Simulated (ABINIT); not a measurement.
# How the form of the self-energy moves the gap of BaTe (Fm-3m), part 2 of 3

How much does the gap of BaTe (Fm-3m) depend on the approximation to the self-energy?

ABINIT 10.8.3.22 (patched build); LDA and many-body steps on it, plane waves. Known limits of the many-body steps: not at the basis limit; exchange with frozen shells missing; no spin-orbit coupling; coarse k mesh.

So far. Step 5 (G0W0, Hybertsen-Louie plasmon pole): Against G0W0 in ABINIT (2×2×2 mesh, 77 bands, screening to 122.5 eV, Godby-Needs plasmon pole), the gap moves by +0.008 eV. Step 6 (G0W0, von der Linden-Horsch plasmon pole): Against G0W0 in ABINIT (2×2×2 mesh, 77 bands, screening to 122.5 eV, Godby-Needs plasmon pole), the gap moves by +0.047 eV.

The database entry behind the starting cell differs from later determinations by our own check (about 0.2 % short), so it need not match the best structure at ambient conditions.

### Step 7. G0W0, Engel-Farid plasmon pole

Level of this step: G0W0 on LDA, plane waves, norm-conserving pseudopotentials (ABINIT).

Contents of run.abi:

```
acell 3*1.0 Angstrom
rprim 
  -0.000000000000 3.493000000000 3.493000000000
  3.493000000000 -0.000000000000 3.493000000000
  3.493000000000 3.493000000000 -0.000000000000
ntypat 2
znucl 56 52
natom 2
typat 1 2
xred 
  0.000000000000 0.000000000000 0.000000000000
  0.500000000000 0.500000000000 0.500000000000
pp_dirpath "pseudos"
pseudos "Ba.upf, Te.upf"
ecut 34
ngkpt 2 2 2
nshiftk 1
shiftk 0 0 0
kptopt 1
chksymbreak 0
istwfk *1
occopt 1
irdwfk 1
optdriver 4
nband 77
gwcalctyp 0
ecutsigx 34
symsigma 1
nkptgw 2
kptgw 
  0.0000000000 0.0000000000 0.0000000000
  0.5000000000 0.5000000000 0.0000000000
bdgw 
  11 17
  12 15
ecuteps 4.5
irdscr 1
ppmodel 4
indata_prefix "in"
outdata_prefix "out"
tmpdata_prefix "tmp"
```

Launch:

```sh
$ abinit run.abi > log
```

The log of the run:

```text
.Version 10.8.3.22 of ABINIT. v10.8.2 released Aug 2026.

 Symmetries : space group Fm -3 m (#225); Bravais cF (face-center cubic)
[... echo of the input left out ...]
== DATASET  1 ==================================================================
-   mpi_nproc: 1, omp_nthreads: -1 (-1 if OMP is not activated)

--- !DatasetInfo
iteration_state: {dtset: 1, }
dimensions: {natom: 2, nkpt: 3, mband: 77, nsppol: 1, nspinor: 1, nspden: 1, mpw: 5577, }
cutoff_energies: {ecut:  34.0, pawecutdg:  -1.0, }
[...]
Band     E0 <VxcDFT>   SigX SigC(E0)      Z dSigC/dE  Sig(E)    E-E0       E
[...]
14   4.854  -7.880  -3.625  -3.481   0.813  -0.230  -7.251   0.629   5.483
       15   7.876 -10.586  -5.526  -3.692   0.805  -0.243  -9.485   1.101   8.978

== END DATASET(S) ==============================================================
================================================================================

 -outvars: echo values of variables after computation  --------
           etotal      0.0000000000E+00
            nband          77
             nkpt           3
          spgroup         225
 [... the other variables as echoed above ...]

 Calculation completed.
```

It took 3.9 s on 1 MPI rank of AMD EPYC 9R45 (Zen 5), shared host; peak memory 0.3 GiB.

This step gave:

```
G0W0 gap on the points computed              : 2.679 eV
starting gap on the mesh                     : 1.423 eV
k of the valence top                         : 0, 0, 0
k of the conduction bottom                   : 0.5, 0.5, 0
least direct G0W0 gap on the computed points : 3.063 eV
```

Against G0W0 in ABINIT (2×2×2 mesh, 77 bands, screening to 122.5 eV, Godby-Needs plasmon pole), the gap moves by +0.019 eV.

### Step 8. One-shot SEX

This step: one-shot SEX on LDA, plane waves, norm-conserving pseudopotentials.

run.abi: that of step 7 with these lines changed.

```diff
@@ -25,3 +25,3 @@
 nband 77
-gwcalctyp 0
+gwcalctyp 6
 ecutsigx 34
@@ -37,3 +37,2 @@
 irdscr 1
-ppmodel 4
 indata_prefix "in"
```

Launch:

```sh
$ abinit run.abi > log
```

The log of the run:

```text
.Version 10.8.3.22 of ABINIT. v10.8.2 released Aug 2026.

 Symmetries : space group Fm -3 m (#225); Bravais cF (face-center cubic)
[... echo of the input left out ...]
== DATASET  1 ==================================================================
-   mpi_nproc: 1, omp_nthreads: -1 (-1 if OMP is not activated)

--- !DatasetInfo
iteration_state: {dtset: 1, }
dimensions: {natom: 2, nkpt: 3, mband: 77, nsppol: 1, nspinor: 1, nspden: 1, mpw: 5577, }
cutoff_energies: {ecut:  34.0, pawecutdg:  -1.0, }
[...]
Band     E0 <VxcDFT>   SigX SigC(E0)      Z dSigC/dE  Sig(E)    E-E0       E
[...]
14   4.854  -7.880  -3.625   1.798   1.000   0.000  -1.827   6.053  10.907
       15   7.876 -10.586  -5.526   2.581   1.000   0.000  -2.945   7.641  15.518

== END DATASET(S) ==============================================================
================================================================================

 -outvars: echo values of variables after computation  --------
           etotal      0.0000000000E+00
            nband          77
             nkpt           3
          spgroup         225
 [... the other variables as echoed above ...]

 Calculation completed.
```

It took 2.3 s on 1 MPI rank; peak memory 0.24 GiB.

Numbers from this step:

```yaml
quasiparticle_gap_on_the_points_computed: 1.399 eV
starting_gap_on_the_mesh: 1.423 eV
k_of_the_valence_top: 0, 0, 0
k_of_the_conduction_bottom: 0.5, 0.5, 0
least_direct_quasiparticle_gap_on_the_computed_points: 1.932 eV
```

Against G0W0 in ABINIT (2×2×2 mesh, 77 bands, screening to 122.5 eV, Godby-Needs plasmon pole), the gap moves by −1.261 eV.

### Step 9. One-shot COHSEX

This step: one-shot COHSEX on LDA, plane waves, norm-conserving pseudopotentials.

run.abi: that of step 8 with these lines changed.

```diff
@@ -25,3 +25,3 @@
 nband 77
-gwcalctyp 6
+gwcalctyp 7
 ecutsigx 34
```

Launch:

```sh
$ abinit run.abi > log
```

The log of the run:

```text
.Version 10.8.3.22 of ABINIT. v10.8.2 released Aug 2026.

 Symmetries : space group Fm -3 m (#225); Bravais cF (face-center cubic)
[... echo of the input left out ...]
== DATASET  1 ==================================================================
-   mpi_nproc: 1, omp_nthreads: -1 (-1 if OMP is not activated)

--- !DatasetInfo
iteration_state: {dtset: 1, }
dimensions: {natom: 2, nkpt: 3, mband: 77, nsppol: 1, nspinor: 1, nspden: 1, mpw: 5577, }
cutoff_energies: {ecut:  34.0, pawecutdg:  -1.0, }
[...]
Band     E0 <VxcDFT>   SigX SigC(E0)      Z dSigC/dE  Sig(E)    E-E0       E
[...]
14   4.854  -7.880  -3.625  -4.595   1.000   0.000  -8.219  -0.340   4.514
       15   7.876 -10.586  -5.526  -5.164   1.000   0.000 -10.690  -0.103   7.773

== END DATASET(S) ==============================================================
================================================================================

 -outvars: echo values of variables after computation  --------
           etotal      0.0000000000E+00
            nband          77
             nkpt           3
          spgroup         225
 [... the other variables as echoed above ...]

 Calculation completed.
```

Run time: 2.4 s. Hardware: 1 MPI rank; peak memory 0.24 GiB.

Numbers from this step:

* quasiparticle gap on the points computed: 3.338 eV
* starting gap on the mesh: 1.423 eV
* k of the valence top: 0, 0, 0
* k of the conduction bottom: 0.5, 0.5, 0
* least direct quasiparticle gap on the computed points: 3.712 eV

Against G0W0 in ABINIT (2×2×2 mesh, 77 bands, screening to 122.5 eV, Godby-Needs plasmon pole), the gap moves by +0.678 eV.

### Step 10. One-shot Hartree-Fock

This step: one-shot Hartree-Fock on LDA, plane waves, norm-conserving pseudopotentials.

run.abi: that of step 9 with these lines changed.

```diff
@@ -24,4 +24,4 @@
 optdriver 4
-nband 77
-gwcalctyp 7
+nband 17
+gwcalctyp 5
 ecutsigx 34
@@ -35,4 +35,3 @@
   12 15
-ecuteps 4.5
-irdscr 1
+ixc_sigma 40
 indata_prefix "in"
```

Launch:

```sh
$ abinit run.abi > log
```

The log of the run:

```text
.Version 10.8.3.22 of ABINIT. v10.8.2 released Aug 2026.

 Symmetries : space group Fm -3 m (#225); Bravais cF (face-center cubic)
[... echo of the input left out ...]
== DATASET  1 ==================================================================
-   mpi_nproc: 1, omp_nthreads: -1 (-1 if OMP is not activated)

--- !DatasetInfo
iteration_state: {dtset: 1, }
dimensions: {natom: 2, nkpt: 3, mband: 17, nsppol: 1, nspinor: 1, nspden: 1, mpw: 5577, }
cutoff_energies: {ecut:  34.0, pawecutdg:  -1.0, }
[...]
Band     E0 <VxcDFT>   SigX SigC(E0)      Z dSigC/dE  Sig(E)    E-E0       E
[...]
14   4.854  -7.880  -3.625   0.000   1.000   0.000  -3.625   4.255   9.109
       15   7.876 -10.586  -5.526   0.000   1.000   0.000  -5.526   5.060  12.937

== END DATASET(S) ==============================================================
================================================================================

 -outvars: echo values of variables after computation  --------
           etotal      0.0000000000E+00
            nband          17
             nkpt           3
          spgroup         225
 [... the other variables as echoed above ...]

 Calculation completed.
```

It took 2.1 s on 1 MPI rank; peak memory 0.22 GiB.

This step gave:

```yaml
quasiparticle_gap_on_the_points_computed: 8.411 eV
starting_gap_on_the_mesh: 1.423 eV
k_of_the_valence_top: 0, 0, 0
k_of_the_conduction_bottom: 0.5, 0.5, 0
least_direct_quasiparticle_gap_on_the_computed_points: 8.758 eV
```

Against G0W0 in ABINIT (2×2×2 mesh, 77 bands, screening to 122.5 eV, Godby-Needs plasmon pole), the gap moves by +5.751 eV.

### Step 11. Screening, 2×2×2 mesh, 77 bands, screening to 122.5 eV

This step: RPA screening on LDA, plane waves, norm-conserving pseudopotentials.

run.abi: that of step 10 with these lines changed.

```diff
@@ -23,15 +23,14 @@
 irdwfk 1
-optdriver 4
-nband 17
-gwcalctyp 5
-ecutsigx 34
-symsigma 1
-nkptgw 2
-kptgw 
-  0.0000000000 0.0000000000 0.0000000000
-  0.5000000000 0.5000000000 0.0000000000
-bdgw 
-  11 17
-  12 15
-ixc_sigma 40
+optdriver 3
+nband 77
+ecuteps 4.5
+inclvkb 2
+awtr 1
+symchi 1
+gwcalctyp 2
+nfreqre 16
+freqremax 40 eV
+nfreqim 8
+spmeth 1
+nomegasf 120
 indata_prefix "in"
```

Launch:

```sh
$ abinit run.abi > log
```

The log of the run:

```text
.Version 10.8.3.22 of ABINIT. v10.8.2 released Aug 2026.

 Symmetries : space group Fm -3 m (#225); Bravais cF (face-center cubic)
[... echo of the input left out ...]
== DATASET  1 ==================================================================
-   mpi_nproc: 1, omp_nthreads: -1 (-1 if OMP is not activated)

--- !DatasetInfo
iteration_state: {dtset: 1, }
dimensions: {natom: 2, nkpt: 3, mband: 77, nsppol: 1, nspinor: 1, nspden: 1, mpw: 5577, }
cutoff_energies: {ecut:  34.0, pawecutdg:  -1.0, }
electrons: {nelect:   2.60000000E+01, charge:   0.00000000E+00, occopt:   1.00000000E+00, tsmear:   1.00000000E-02, }

 SCREENING: Calculation of the susceptibility and dielectric matrices

 Based on a program developped by R.W. Godby, V. Olevano, G. Onida, and L. Reining.
 Incorporated in ABINIT by V. Olevano, G.-M. Rignanese, and M. Torrent.
.Using double precision arithmetic ; gwpc =  8

[... cell and pseudopotentials left out ...]
--------------------------------------------------------------------------------

 ==== K-mesh for the wavefunctions ====
 Number of points in the irreducible wedge :     3
[... list of points left out ...]
 Together with 48 symmetry operations and time-reversal symmetry
 yields     8 points in the full Brillouin Zone.

 ==== Q-mesh for the screening function ====
 Number of points in the irreducible wedge :     3
[... list of points left out ...]
 Together with 48 symmetry operations and time-reversal symmetry
 yields     8 points in the full Brillouin Zone.

 setmesh: FFT mesh size selected  =    36x   36x   36
          total number of points  =        46656

 vcoul_init : cutoff-mode = AUXILIARY_FUNCTION
 q-points for optical limit:   1
     1)      0.000010    0.000020    0.000030

- screening: taking advantage of time-reversal symmetry
- Maximum band index for partially occupied states nbvw = 13
- Remaining bands to be divided among processors   nbcw = 64
- Number of bands treated by each node ~64

 Number of electrons calculated from density =   26.0000; Expected =   26.0000
 average of density, n =  0.045201
 r_s =    1.7415
 omega_plasma =   20.5084 [eV]

 calculating chi0 at frequencies [eV] :
  1    0.000000E+00    0.000000E+00
  2    2.666667E+00    0.000000E+00
  3    5.333333E+00    0.000000E+00
[...]
23    0.000000E+00    5.223124E+01
 24    0.000000E+00    7.354216E+01

--------------------------------------------------------------------------------
  q-point number  1        q = ( 0.000000, 0.000000, 0.000000) [r.l.u.]
--------------------------------------------------------------------------------
[... chi0 elements left out ...]
  [... further frequencies ...]

 No. of calculated frequencies >  15, stop printing
 For q-point:  0.000010 0.000020 0.000030
  dielectric constant =  13.1381
  dielectric constant without local fields =  15.8638

  Average fulfillment of the sum rule on Im[epsilon] for q-point    1 :     62.11  [%]
[... wings left out ...]
  q-point number  2        q = ( 0.500000, 0.000000, 0.000000) [r.l.u.]
--------------------------------------------------------------------------------
[... chi0 elements left out ...]
  [... further frequencies ...]

 No. of calculated frequencies >  15, stop printing
  Average fulfillment of the sum rule on Im[epsilon] for q-point    2 :     70.83  [%]

 [... 1 further q-points ...]
```

The job ended after 6.7 s (1 MPI rank; peak memory 0.42 GiB).

Numbers from this step:

| Quantity | Value |
| --- | --- |
| ε∞ with local fields, on this mesh, along the program's q direction | 13.14 |
| the same without local fields | 15.86 |
| plasma frequency | 20.51 eV |
| plane waves in the screening matrix | 259 |

### Step 12. G0W0, contour deformation

This step: G0W0 on LDA, plane waves, norm-conserving pseudopotentials.

run.abi: that of step 11 with these lines changed.

```diff
@@ -23,14 +23,16 @@
 irdwfk 1
-optdriver 3
+optdriver 4
 nband 77
+gwcalctyp 2
+ecutsigx 34
+symsigma 1
+nkptgw 2
+kptgw 
+  0.0000000000 0.0000000000 0.0000000000
+  0.5000000000 0.5000000000 0.0000000000
+bdgw 
+  11 17
+  12 15
 ecuteps 4.5
-inclvkb 2
-awtr 1
-symchi 1
-gwcalctyp 2
-nfreqre 16
-freqremax 40 eV
-nfreqim 8
-spmeth 1
-nomegasf 120
+irdscr 1
 indata_prefix "in"
```

Launch:

```sh
$ abinit run.abi > log
```

The log of the run:

```text
.Version 10.8.3.22 of ABINIT. v10.8.2 released Aug 2026.

 Symmetries : space group Fm -3 m (#225); Bravais cF (face-center cubic)
[... echo of the input left out ...]
== DATASET  1 ==================================================================
-   mpi_nproc: 1, omp_nthreads: -1 (-1 if OMP is not activated)

--- !DatasetInfo
iteration_state: {dtset: 1, }
dimensions: {natom: 2, nkpt: 3, mband: 77, nsppol: 1, nspinor: 1, nspden: 1, mpw: 5577, }
cutoff_energies: {ecut:  34.0, pawecutdg:  -1.0, }
[...]
Band     E0 <VxcDFT>   SigX SigC(E0)      Z dSigC/dE  Sig(E)    E-E0       E
[...]
15   7.876 -10.586  -5.526  -3.597   0.764  -0.309  -9.468   1.118   8.994
       15   0.000   0.000   0.000   0.000   0.000   0.000   0.000   0.000   0.000

== END DATASET(S) ==============================================================
================================================================================

 -outvars: echo values of variables after computation  --------
           etotal      0.0000000000E+00
            nband          77
             nkpt           3
          spgroup         225
 [... the other variables as echoed above ...]

 Calculation completed.
```

Run time: 5.2 s. Hardware: 1 MPI rank; peak memory 0.37 GiB.

This step gave:

```yaml
g0w0_gap_on_the_points_computed: 2.603 eV
starting_gap_on_the_mesh: 1.423 eV
k_of_the_valence_top: 0, 0, 0
k_of_the_conduction_bottom: 0.5, 0.5, 0
least_direct_g0w0_gap_on_the_computed_points: 2.982 eV
```

Against G0W0 in ABINIT (2×2×2 mesh, 77 bands, screening to 122.5 eV, Godby-Needs plasmon pole), the gap moves by −0.057 eV.

(Part 2 of 3 ends here.)

[Paths, hosts, dates, memory and timing lines, banners, echoed tables and standing remarks are left out of the program output.]

[Logs are printed without paths, hosts, clocks, repeated set-up lines and the standing remarks that a program may print on its own settings, such as how far it seeks lower states.]

[Runs of the session that timed out or met a known fault of the program may be left out.]

[Hosts, paths, dates, database ids (printed as entryN), source tags and the programs' standing remarks are cut or masked in the printed files.]

[G0W0 gaps are taken among the corrected bands and points alone; a level outside them can change the order at an edge.]

[Where the unnamed code stands beside ABINIT at settings called matched, ABINIT's density can come from a denser mesh and the files from another edition; pairs whose starting gaps differed by over 0.03 eV were left out, so agreement reads better than it is.]
